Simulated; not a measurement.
# TiSi2 (Zhiqinite, Fddd): energy less the reference against volume, fitted and tested on a withheld row

The database entry behind the starting cell is an old determination (1939), so it need not match the best structure at ambient conditions.

System: TiSi2 (Zhiqinite, Fddd), 4 Si and 2 Ti in the cell. From the study “TiSi2 (Zhiqinite, Fddd): zone-centre modes under pressure”.

Method: DFT PBEsol, scalar-relativistic, plane waves, PAW; PAW set soft_1. Settings shared by all rows: cutoff 420 eV. The PAW files were made for PBE; the program adapts parts of them to the functional of the run, but their partial waves stay those of PBE, an approximation that was not tested in this session. Only the zone centre was solved, so an instability at another wavevector cannot show here.

Each row is one cell with its response, relaxed at fixed volume as far as symmetry leaves anything free; energies are extrapolated to zero smearing, and E0 is that at rest; shape and atoms are relaxed in each cell where symmetry leaves them free; all runs use 12×12×12 k points and Methfessel-Paxton smearing of 0.2 eV.

The table, with one value held back:

```
volume (Å³/atom)  energy less the reference (meV/atom)
          12.408                                 78.37
          12.683                                 48.26
          12.959                                 26.13
          13.235                                 11.19
           13.51                                  2.69
          13.648                                  0.66
          13.786                                  0.00
          14.062                                  2.52
          14.338                                  9.73
          14.613                                     ?
```

Q: Fit the rows given and predict the energy less the reference at volume = 14.613 Å³/atom.

**Law.** Energy against volume follows the Birch–Murnaghan form, which is a polynomial in the Eulerian strain: third order, a cubic in t = (V/13.648)^(−2/3) − 1. In symbols, E = c0 + c1 t + c2 t² + c3 t³, with energy less the reference in meV/atom.

**Fit.** Least squares on 9 rows gives c0 = 0.66407, c1 = 198.426, c2 = 14881 and c3 = 2578.27.

```
volume (Å³/atom)           t  computed     fit  computed − fit
          12.408    0.065561     78.37  78.361           0.009
          12.683    0.050102     48.26  48.284          -0.024
          12.959    0.035138     26.13  26.122           0.008
          13.235    0.020697     11.19  11.168           0.022
           13.51   0.0067982      2.69   2.702          -0.012
          13.648           0      0.66   0.664          -0.004
          13.786  -0.0066846      0.00   0.002          -0.002
          14.062   -0.019725      2.52   2.520           0.000
          14.338   -0.032346      9.73   9.728           0.002
```

The slope vanishes at t = -0.006679, so the minimum lies at V = 13.648 × (1 + t)^(−3/2) = 13.79 Å³/atom. There B = V d²E/dV² = (4/9)(1 + t)² (d²E/dt²) / V = 151 GPa.

**Prediction.** At volume = 14.613 Å³/atom, t = -0.044524, so the law predicts 21.102 meV/atom. The computed value is 21.15 meV/atom, 0.048 above the prediction. The row lies beyond the fitted rows, so this is an extrapolation. The miss is 3.9 times the rms residual of the fit, 0.012.

Measured cost of this study's runs, whether or not they are used above (PBEsol, TiSi2, 6 atoms, cutoff 420 eV), all on 4 threads of AMD EPYC 9R45 (Zen 5), shared host:

| run | k-mesh | runs | wall time |
| --- | --- | --- | --- |
| cell relaxation | 10×10×10 | 1 | 13 s |
| cell relaxation | 12×12×12 | 10 | 13 to 18 s each |
| DFPT phonons | 12×12×12 | 10 | 68 to 96 s each |

[Logs are printed without paths, hosts, clocks, repeated set-up lines and the standing remarks that a program may print on its own settings, such as how far it seeks lower states.]

[Hosts, paths, dates, database ids (printed as entryN), source tags and the programs' standing remarks are cut or masked in the printed files.]
